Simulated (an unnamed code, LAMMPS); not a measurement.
# A vacancy of B at several sites of glassy 79B2O3-21CaO (mol %) (83 atoms)

Aim: make a vacancy of B at several sites of glassy 79B2O3-21CaO (mol %) (83 atoms), relax each, and compare their energies.

Method: Kohn-Sham DFT, PBE, PAW (set soft_2), plane waves, in the unnamed code.

## 1. The starting structure

The cell holds 83 atoms: 30 B, 4 Ca and 49 O. Its edges and angles: a = 9.650 Å, b = 9.650 Å, c = 9.650 Å, α = 90.0°, β = 90.0°, γ = 90.0°. 83 atoms (30 B, 4 Ca, 49 O) placed at random at 2.11 g/cm³, melted at 3000 K for 20 ps at fixed volume with the Buckingham and Coulomb pair potential of Guillot and Sator (Geochim. Cosmochim. Acta 71, 1249 (2007)) with the boron terms of Wang et al. (J. Non-Cryst. Solids 498, 294 (2018)). Quenched from 3000 K to 300 K at 100 K/ps and fixed volume, held 10 ps at zero pressure.

What the set-up can't give: The quench rate of 100 K/ps is orders of magnitude faster than experiment, which tends to freeze in extra defects. The starting topology of bonds comes from the classical model, and needn't be the one that DFT or experiment would give. Only the Γ point is sampled, in a cell whose shortest periodic width is 10 Å.

## 2. Single point at the start

The forces at the start show how far the geometry lies from a minimum of this functional.

File input.yaml:

```yaml
crystal:
  lattice:
    - [9.64988, 0.0, 0.0]
    - [0.0, 9.64988, 0.0]
    - [0.0, 0.0, 9.64988]
  atoms:
    - { symbol: B, position: [0.34604, 0.31651, 0.30037] }
    - { symbol: B, position: [0.1532, 0.25586, 0.89604] }
    - { symbol: B, position: [0.49604, 0.43808, 0.62657] }
    - { symbol: B, position: [0.06733, 0.08499, 0.51732] }
    - { symbol: B, position: [0.47409, 0.648, 0.4808] }
    - { symbol: B, position: [0.73137, 0.34062, 0.00574] }
    - { symbol: B, position: [0.802, 0.09994, 0.14323] }
    - { symbol: B, position: [0.89153, 0.73952, 0.79291] }
    - { symbol: B, position: [0.38508, 0.87149, 0.36501] }
    - { symbol: B, position: [0.83105, 0.40376, 0.37032] }
    - { symbol: B, position: [0.64202, 0.04758, 0.78054] }
    - { symbol: B, position: [0.76122, 0.68097, 0.3578] }
    - { symbol: B, position: [0.73342, 0.87033, 0.96009] }
    - { symbol: B, position: [0.01531, 0.31166, 0.67227] }
    - { symbol: B, position: [0.73856, 0.28292, 0.6521] }
    - { symbol: B, position: [0.95248, 0.5031, 0.93244] }
    - { symbol: B, position: [0.10505, 0.42559, 0.41488] }
    - { symbol: B, position: [0.36361, 0.56836, 0.83636] }
    - { symbol: B, position: [0.35265, 0.10617, 0.47854] }
    - { symbol: B, position: [0.06011, 0.05861, 0.0344] }
    - { symbol: B, position: [0.18386, 0.56281, 0.05972] }
    - { symbol: B, position: [0.09214, 0.92378, 0.77688] }
    - { symbol: B, position: [0.49301, 0.44688, 0.08864] }
    - { symbol: B, position: [0.38699, 0.1745, 0.75955] }
    - { symbol: B, position: [0.1463, 0.68342, 0.30069] }
    - { symbol: B, position: [0.59461, 0.70338, 0.13638] }
    - { symbol: B, position: [0.30639, 0.92531, 0.09622] }
    - { symbol: B, position: [0.95743, 0.87497, 0.38625] }
    - { symbol: B, position: [0.65234, 0.79301, 0.64979] }
    - { symbol: B, position: [0.33662, 0.84742, 0.83962] }
    - { symbol: Ca, position: [0.93914, 0.59014, 0.577] }
    - { symbol: Ca, position: [0.53408, 0.13206, 0.06919] }
    - { symbol: Ca, position: [0.6506, 0.06089, 0.4601] }
    - { symbol: Ca, position: [0.07191, 0.1698, 0.26965] }
    - { symbol: O, position: [0.37905, 0.71183, 0.81267] }
    - { symbol: O, position: [0.9314, 0.04404, 0.10565] }
    - { symbol: O, position: [0.76799, 0.72979, 0.70512] }
    - { symbol: O, position: [0.37213, 0.17226, 0.61354] }
    - { symbol: O, position: [0.09417, 0.39397, 0.5624] }
    - { symbol: O, position: [0.45457, 0.50487, 0.50544] }
    - { symbol: O, position: [0.94482, 0.59908, 0.81883] }
    - { symbol: O, position: [0.97191, 0.00619, 0.44276] }
    - { symbol: O, position: [0.61457, 0.35786, 0.64372] }
    - { symbol: O, position: [0.28801, 0.22627, 0.85237] }
    - { symbol: O, position: [0.6549, 0.71014, 0.26714] }
    - { symbol: O, position: [0.06444, 0.32935, 0.81045] }
    - { symbol: O, position: [0.51615, 0.58812, 0.10451] }
    - { symbol: O, position: [0.63742, 0.79668, 0.03707] }
    - { symbol: O, position: [0.11753, 0.57734, 0.39757] }
    - { symbol: O, position: [0.36369, 0.91059, 0.96809] }
    - { symbol: O, position: [0.38501, 0.90389, 0.22249] }
    - { symbol: O, position: [0.58608, 0.7238, 0.54367] }
    - { symbol: O, position: [0.10265, 0.2085, 0.02055] }
    - { symbol: O, position: [0.05347, 0.01332, 0.88465] }
    - { symbol: O, position: [0.28362, 0.53153, 0.95477] }
    - { symbol: O, position: [0.86688, 0.3484, 0.64674] }
    - { symbol: O, position: [0.05401, 0.51433, 0.03312] }
    - { symbol: O, position: [0.76742, 0.23131, 0.09485] }
    - { symbol: O, position: [0.7934, 0.54018, 0.38644] }
    - { symbol: O, position: [0.42299, 0.47158, 0.74765] }
    - { symbol: O, position: [0.85528, 0.79992, 0.92514] }
    - { symbol: O, position: [0.40206, 0.19899, 0.36331] }
    - { symbol: O, position: [0.23332, 0.90507, 0.753] }
    - { symbol: O, position: [0.17589, 0.98661, 0.10587] }
    - { symbol: O, position: [0.03895, 0.1661, 0.6311] }
    - { symbol: O, position: [0.38572, 0.72944, 0.40187] }
    - { symbol: O, position: [0.40786, 0.37013, 0.17788] }
    - { symbol: O, position: [0.70189, 0.02431, 0.2128] }
    - { symbol: O, position: [0.20275, 0.65269, 0.16893] }
    - { symbol: O, position: [0.72758, 0.14989, 0.70212] }
    - { symbol: O, position: [0.00213, 0.82823, 0.72234] }
    - { symbol: O, position: [0.97524, 0.3755, 0.35179] }
    - { symbol: O, position: [0.22092, 0.3594, 0.34532] }
    - { symbol: O, position: [0.5069, 0.11797, 0.81218] }
    - { symbol: O, position: [0.849, 0.78254, 0.41399] }
    - { symbol: O, position: [0.58499, 0.37256, 0.00076] }
    - { symbol: O, position: [0.74247, 0.29557, 0.3968] }
    - { symbol: O, position: [0.4209, 0.97135, 0.46164] }
    - { symbol: O, position: [0.07576, 0.80793, 0.32189] }
    - { symbol: O, position: [0.70972, 0.00756, 0.91265] }
    - { symbol: O, position: [0.20247, 0.08725, 0.4524] }
    - { symbol: O, position: [0.83132, 0.42906, 0.95758] }
    - { symbol: O, position: [0.61552, 0.92057, 0.69897] }
kpoints:
  mp_grid: { grid: [1, 1, 1] }
hamiltonian:
  xc: pbe
scf:
  occupations: { method: fixed }
output:
  forces: true
```

On the command line:

```sh
> dft run input.yaml --threads 4 --pin off --max-ram 8192MiB --backend cpu --events-out ev --progress --plain --runs-dir out
```

Numbers of over 12 decimals in the logs are rounded to 6 here.

Output:

```text
Engine: dft, x86_64-unknown-linux-gnu
Pseudopotentials: kind: paw
Pseudopotential: B, paw, valence charge 3, recommended cutoff 420 eV (normal), B.paw
Pseudopotential: Ca, paw, valence charge 10, recommended cutoff 420 eV (normal), Ca.paw
Pseudopotential: O, paw, valence charge 6, recommended cutoff 420 eV (normal), O.paw
[... 5 lines on functional and potentials left out ...]
Crystal: 83 atoms, lattice volume = 898.599 Å³
Basis set: ecut = 420 eV, 17557 PW (Γ), exchange–correlation on 144×144×144 points (8 copies of the dense FFT grid, shifted against one another)
Bands: 295, of which v1, the nominal top of the filled ones, is band 212 counted from 1 (211 counted from 0)
Symmetry: 1 space group operations
Space group: P1 (ITA 1), of the structure as read, at distance tolerance 9.6e-5 Å
k-points: 1
[... 7 lines on functional and potentials left out ...]
Initial density: superposition of atomic densities (neutral atoms: chi_scale 0, normalization atom), corrected by the library's trained network
Initial wavefunctions: pseudopotential atomic-orbital guess
Functional: x = pbe(κ = 0.804, μ = 0.219515), c = pbe(β = 0.066725)
SCF iter   1: F=—  HF=-39817.895596 eV  |F-HF|=—  |Δ(HF+E_count)|=         —  Δρ=4.44e-3  dr2=1.66e-1  ethr=1.77e-3  ⟨swp⟩=7.0  Hψ=973  notcnv=0  defer=81
preconditioner: auto → Resta (q_TF=auto, 2.407 Å⁻¹)  ε∞=3.2  [insulator: Δε(μ)=3.668 eV  Ē_g=17.125 eV  n_scr=202 (ndim 8)  ℏωp=25.3 eV  f_vac=0.124  ε∞_Penn≈3.2]
SCF iter   2: F=—  HF=-39817.881531 eV  |F-HF|=—  |Δ(HF+E_count)|=   1.41e-2  Δρ=2.19e-3  dr2=2.93e-2  ethr=3.92e-5  ⟨swp⟩=3.0  Hψ=455  notcnv=0  defer=81
SCF iter   3: F=—  HF=-39817.883797 eV  |F-HF|=—  |Δ(HF+E_count)|=   2.27e-3  Δρ=8.66e-4  dr2=7.89e-3  ethr=6.91e-6  ⟨swp⟩=3.0  Hψ=373  notcnv=0  defer=61
automatic band count: iteration 3 solves 275 bands in place of 295: the levels show a gap, and the empty bands left out lie too high to hold charge; the band table lists the bands solved (type scf.n_extra_bands for more)
SCF iter   4: F=—  HF=-39817.884059 eV  |F-HF|=—  |Δ(HF+E_count)|=   2.62e-4  Δρ=2.96e-4  dr2=7.91e-4  ethr=1.86e-6  ⟨swp⟩=3.0  Hψ=375  notcnv=0  defer=61
SCF iter   5: F=—  HF=-39817.884086 eV  |F-HF|=—  |Δ(HF+E_count)|=   2.64e-5  Δρ=1.65e-4  dr2=2.20e-4  ethr=1.86e-7  ⟨swp⟩=3.0  Hψ=372  notcnv=0  defer=61
SCF iter   6: F=—  HF=-39817.884111 eV  |F-HF|=—  |Δ(HF+E_count)|=   2.57e-5  Δρ=4.25e-5  dr2=1.68e-5  ethr=5.18e-8  ⟨swp⟩=3.0  Hψ=372  notcnv=0  defer=61
SCF iter   7: F=—  HF=-39817.885513 eV  |F-HF|=—  |Δ(HF+E_count)|=   1.40e-3  Δρ=2.15e-5  dr2=3.53e-6  ethr=3.97e-9  ⟨swp⟩=2.0  Hψ=484  notcnv=0  defer=61
SCF iter   8: F=—  HF=-39817.885514 eV  |F-HF|=—  |Δ(HF+E_count)|=   9.11e-7  Δρ=7.53e-6  dr2=4.94e-7  ethr=8.33e-10  ⟨swp⟩=2.0  Hψ=405  notcnv=0  defer=61
SCF iter   9: F=-39817.885515 eV  HF=-39817.885515 eV  |F-HF|=3.30e-8  |Δ(HF+E_count)|=   2.83e-7  Δρ=2.29e-6  dr2=5.22e-8  ethr=2.36e-11  ⟨swp⟩=5.0  Hψ=876  notcnv=0
SCF 1 converged in 9 iterations: F = -39817.885515 eV  dr2 = 5.22e-8
  greatest PAW one-centre occupation: 0.995 electrons in one spin orbital (limit 2), on the Ca atom at site 33 (counted from 0), in its partial waves of l = 0
SCF converged after 9 iterations
Free energy (F): -39817.885515 eV
Harris-Foulkes:  -39817.885515 eV  (|F-HF|=3.30e-8)
Internal energy: -39817.885515 eV  (E = F + TS)
E sigma→0 (E₀):  -39817.885515 eV
Fermi energy:    3.979228 eV
--- Per-component energies (eV) ---
  E_band       = -2445.814421
  E_kinetic    = 11178.549379
  E_local      = -28180.419043  (includes V_loc(G=0)·N_el)
  E_nonlocal   = 2954.360428
  E_hartree    = 10060.578879
  E_xc         = -5083.965080
  E_vxc        = -6383.184913  (∫ρ·V_xc dr)
  E_paw        = -13578.075760  (= ΣΔE_a)
  E_vpaw       = -2136.409496  (= ΣTr[D̂ρ^β])
  E_aug_tail   = 0.125216  (compensation charges beyond the density's cutoff)
  E_ewald      = -17169.039532
  E_smearing   = -0.000000  (= −TS)
  E_closure    = -0.000000  (closes the sum)
  Σ components = -39817.885515   (vs F -39817.885515, Δ=0.00e0)
--- Forces (eV/Å), atoms counted from 1 ---
  atom   1  B      0.08179099    -0.28746871     0.93160643
  atom   2  B     -0.18342253    -0.63465001    -1.79352461
  atom   3  B      1.54075454     0.16697047     1.40396346
  atom   4  B      2.97491501     1.94360542     2.95962060
  atom   5  B      0.21653277     0.46428477     1.33117901
  atom   6  B      1.44190721     1.47963104     1.35958712
  atom   7  B     -0.38124519    -1.58955236    -0.40980370
  atom   8  B     -0.21986320     2.10222131     2.68112053
  atom   9  B      1.15377854    -0.25081717    -0.46894478
  atom  10  B     -0.41882846    -4.01986186     0.94755086
  atom  11  B      0.02018790     0.42945407    -0.15033203
  atom  12  B     -0.41016401    -1.46828950    -1.64369047
  atom  13  B      1.74915908    -0.92180334    -0.94592569
  atom  14  B      0.78349632    -0.90173246    -2.46749421
[...]
atom  82  O     -1.35078033    -0.76373573     0.35351783
  atom  83  O     -0.72581882     0.51823789    -1.54452457
  max |Σ_I F_I| component: 6.67e-5 eV/Å
```

Elapsed: 3.5 s, on 4 threads of Intel Xeon Platinum 8488C (Sapphire Rapids), shared host; peak memory 1.1 GiB.

The r.m.s. force at the start is 1.2 eV/Å.

## 3. Relaxation

The atoms are relaxed in the fixed cell, aiming at the force tolerance of the input.

File input.yaml:

```yaml
crystal:
  lattice:
    - [9.64988, 0.0, 0.0]
    - [0.0, 9.64988, 0.0]
    - [0.0, 0.0, 9.64988]
  atoms:
    [... the 83 atom lines of step 2 ...]
kpoints:
  mp_grid: { grid: [1, 1, 1] }
hamiltonian:
  xc: pbe
scf:
  occupations: { method: fixed }
output:
  forces: true
relax:
  f_tol: 0.05
  max_steps: 120
```

Output:

```text
[...]
Crystal: 83 atoms, lattice volume = 898.599 Å³
Basis set: ecut = 420 eV, 17557 PW (Γ), exchange–correlation on 144×144×144 points (8 copies of the dense FFT grid, shifted against one another)
Bands: 295, of which v1, the nominal top of the filled ones, is band 212 counted from 1 (211 counted from 0)
Symmetry: 1 space group operations
[...]
k-points: 1
[...]
SCF iter   1: F=—  HF=-39817.895597 eV  |F-HF|=—  |Δ(HF+E_count)|=         —  Δρ=4.44e-3  dr2=1.66e-1  ethr=1.77e-3  ⟨swp⟩=7.0  Hψ=973  notcnv=0  defer=81
[...]
SCF iter   6: F=-39817.885511 eV  HF=-39817.885501 eV  |F-HF|=9.98e-6  |Δ(HF+E_count)|=   1.24e-5  Δρ=4.29e-5  dr2=1.69e-5  ethr=1.47e-8  ⟨swp⟩=3.0  Hψ=864  notcnv=0
SCF 1 converged in 6 iterations: F = -39817.885511 eV  dr2 = 1.69e-5
[...]
relax step   1: F+E_penalty+E_count = -39817.88551110 eV  Δ(F+E_penalty+E_count) = +0.000e0 eV  max|allowed force component| = 5.131e0 eV/Å  Δτ_max = 0.0000 Å  (6 SCF iters, dr2 threshold 6.25e-5 eV, accepted)
[... from here on, the SCF cycles and remarks between the steps are left out ...]
relax step   2: F+E_penalty+E_count = -39822.88121065 eV  Δ(F+E_penalty+E_count) = -4.996e0 eV  max|allowed force component| = 2.931e0 eV/Å  Δτ_max = 0.1949 Å  (7 SCF iters, dr2 threshold 1.00e-4 eV, accepted)
relax step   3: F+E_penalty+E_count = -39824.72813452 eV  Δ(F+E_penalty+E_count) = -1.847e0 eV  max|allowed force component| = 1.052e0 eV/Å  Δτ_max = 0.1994 Å  (7 SCF iters, dr2 threshold 1.00e-4 eV, accepted)
relax step   4: F+E_penalty+E_count = -39825.48554909 eV  Δ(F+E_penalty+E_count) = -7.574e-1 eV  max|allowed force component| = 7.163e-1 eV/Å  Δτ_max = 0.2000 Å  (7 SCF iters, dr2 threshold 1.00e-4 eV, accepted)
relax step   5: F+E_penalty+E_count = -39825.88519305 eV  Δ(F+E_penalty+E_count) = -3.996e-1 eV  max|allowed force component| = 5.932e-1 eV/Å  Δτ_max = 0.1220 Å  (6 SCF iters, dr2 threshold 6.61e-5 eV, accepted)
relax step   6: F+E_penalty+E_count = -39826.35106544 eV  Δ(F+E_penalty+E_count) = -4.659e-1 eV  max|allowed force component| = 5.252e-1 eV/Å  Δτ_max = 0.2000 Å  (6 SCF iters, dr2 threshold 1.00e-4 eV, accepted)
relax step   7: F+E_penalty+E_count = -39826.70038500 eV  Δ(F+E_penalty+E_count) = -3.493e-1 eV  max|allowed force component| = 4.417e-1 eV/Å  Δτ_max = 0.1982 Å  (6 SCF iters, dr2 threshold 1.00e-4 eV, accepted)
relax step   8: F+E_penalty+E_count = -39826.89652667 eV  Δ(F+E_penalty+E_count) = -1.961e-1 eV  max|allowed force component| = 4.913e-1 eV/Å  Δτ_max = 0.2000 Å  (7 SCF iters, dr2 threshold 1.00e-4 eV, accepted)
relax step   9: F+E_penalty+E_count = -39826.97305006 eV  Δ(F+E_penalty+E_count) = -7.652e-2 eV  max|allowed force component| = 3.680e-1 eV/Å  Δτ_max = 0.0910 Å  (5 SCF iters, dr2 threshold 1.00e-4 eV, accepted)
relax step  10: F+E_penalty+E_count = -39827.08938673 eV  Δ(F+E_penalty+E_count) = -1.163e-1 eV  max|allowed force component| = 1.748e-1 eV/Å  Δτ_max = 0.2000 Å  (6 SCF iters, dr2 threshold 7.60e-5 eV, accepted)
relax step  11: F+E_penalty+E_count = -39827.13219603 eV  Δ(F+E_penalty+E_count) = -4.281e-2 eV  max|allowed force component| = 1.338e-1 eV/Å  Δτ_max = 0.2000 Å  (7 SCF iters, dr2 threshold 6.89e-6 eV, accepted)
relax step  12: F+E_penalty+E_count = -39827.07354548 eV  Δ(F+E_penalty+E_count) = +5.865e-2 eV  max|allowed force component| = 2.854e-1 eV/Å  Δτ_max = 0.1673 Å  (8 SCF iters, dr2 threshold 4.03e-6 eV, rejected (line search))
relax step  13: F+E_penalty+E_count = -39827.14013110 eV  Δ(F+E_penalty+E_count) = -7.935e-3 eV  max|allowed force component| = 1.367e-1 eV/Å  Δτ_max = 0.0807 Å  (9 SCF iters, accepted)
relax step  14: F+E_penalty+E_count = -39827.13769730 eV  Δ(F+E_penalty+E_count) = +2.434e-3 eV  max|allowed force component| = 1.335e-1 eV/Å  Δτ_max = 0.1000 Å  (6 SCF iters, dr2 threshold 1.10e-5 eV, rejected (line search))
relax step  15: F+E_penalty+E_count = -39827.14478885 eV  Δ(F+E_penalty+E_count) = -4.658e-3 eV  max|allowed force component| = 1.191e-1 eV/Å  Δτ_max = 0.0414 Å  (8 SCF iters, accepted)
relax step  16: F+E_penalty+E_count = -39827.14747948 eV  Δ(F+E_penalty+E_count) = -2.691e-3 eV  max|allowed force component| = 1.053e-1 eV/Å  Δτ_max = 0.0305 Å  (5 SCF iters, dr2 threshold 1.08e-5 eV, accepted)
relax step  17: F+E_penalty+E_count = -39827.14158637 eV  Δ(F+E_penalty+E_count) = +5.893e-3 eV  max|allowed force component| = 1.417e-1 eV/Å  Δτ_max = 0.0612 Å  (6 SCF iters, dr2 threshold 8.41e-6 eV, rejected (line search))
relax step  18: F+E_penalty+E_count = -39827.14843793 eV  Δ(F+E_penalty+E_count) = -9.585e-4 eV  max|allowed force component| = 3.783e-2 eV/Å  Δτ_max = 0.0146 Å  (8 SCF iters, accepted)
SCF converged after 8 iterations
Free energy (F): -39827.148438 eV
[...]
Internal energy: -39827.148438 eV  (E = F + TS)
E sigma→0 (E₀):  -39827.148438 eV
Fermi energy:    3.236201 eV
[...]
--- Forces (eV/Å), atoms counted from 1 ---
  atom   1  B      0.00243737     0.01584098     0.00053659
  atom   2  B      0.00394422     0.00703846    -0.01123973
  atom   3  B      0.00306223    -0.00196984    -0.00322863
  atom   4  B     -0.01894599     0.01567285    -0.01293932
  atom   5  B      0.00801203     0.00007199     0.00516202
  atom   6  B     -0.00417769    -0.00228407    -0.00710354
  atom   7  B      0.03782760     0.02756295     0.02617691
  atom   8  B     -0.00526050    -0.00199951    -0.00180038
  atom   9  B      0.00451782    -0.01399316    -0.00432895
  atom  10  B     -0.00033373    -0.01311384     0.01963030
  atom  11  B      0.00039397     0.00754395     0.00006846
  atom  12  B      0.01328532    -0.01225825    -0.00013810
  atom  13  B     -0.00113702     0.00262676     0.00283401
  atom  14  B     -0.00324613    -0.00389408    -0.00138337
[...]
atom  82  O      0.00197899    -0.00126652    -0.00161638
  atom  83  O     -0.00085617    -0.00473336     0.00049758
  max |Σ_I F_I| component: 8.20e-5 eV/Å
--- Relaxed structure (18 steps of the walk, 15 accepted, 0 SCFs on fresh bases) ---
  F+E_penalty+E_count = -39827.14843793 eV   max|allowed force component| = 3.783e-2 eV/Å
  atoms:
    - { symbol: B, position: [0.355170, 0.331307, 0.326272] }
    - { symbol: B, position: [0.159470, 0.226320, 0.873010] }
    - { symbol: B, position: [0.517925, 0.479717, 0.677386] }
    - { symbol: B, position: [0.066160, 0.076059, 0.496612] }
[...]
- { symbol: O, position: [0.661302, 0.946142, 0.639838] }
```

It took 51 s on 4 threads; peak memory 1.1 GiB.

The relaxation converged after 18 steps, 9.26 eV below its start, with a largest force component of 0.038 eV/Å.

(Continued in part 2 of 6.)

[Logs are printed without paths, hosts, clocks, repeated set-up lines and the standing remarks that a program may print on its own settings, such as how far it seeks lower states.]

[Hosts, paths, dates, database ids (printed as entryN), source tags and the programs' standing remarks are cut or masked in the printed files.]
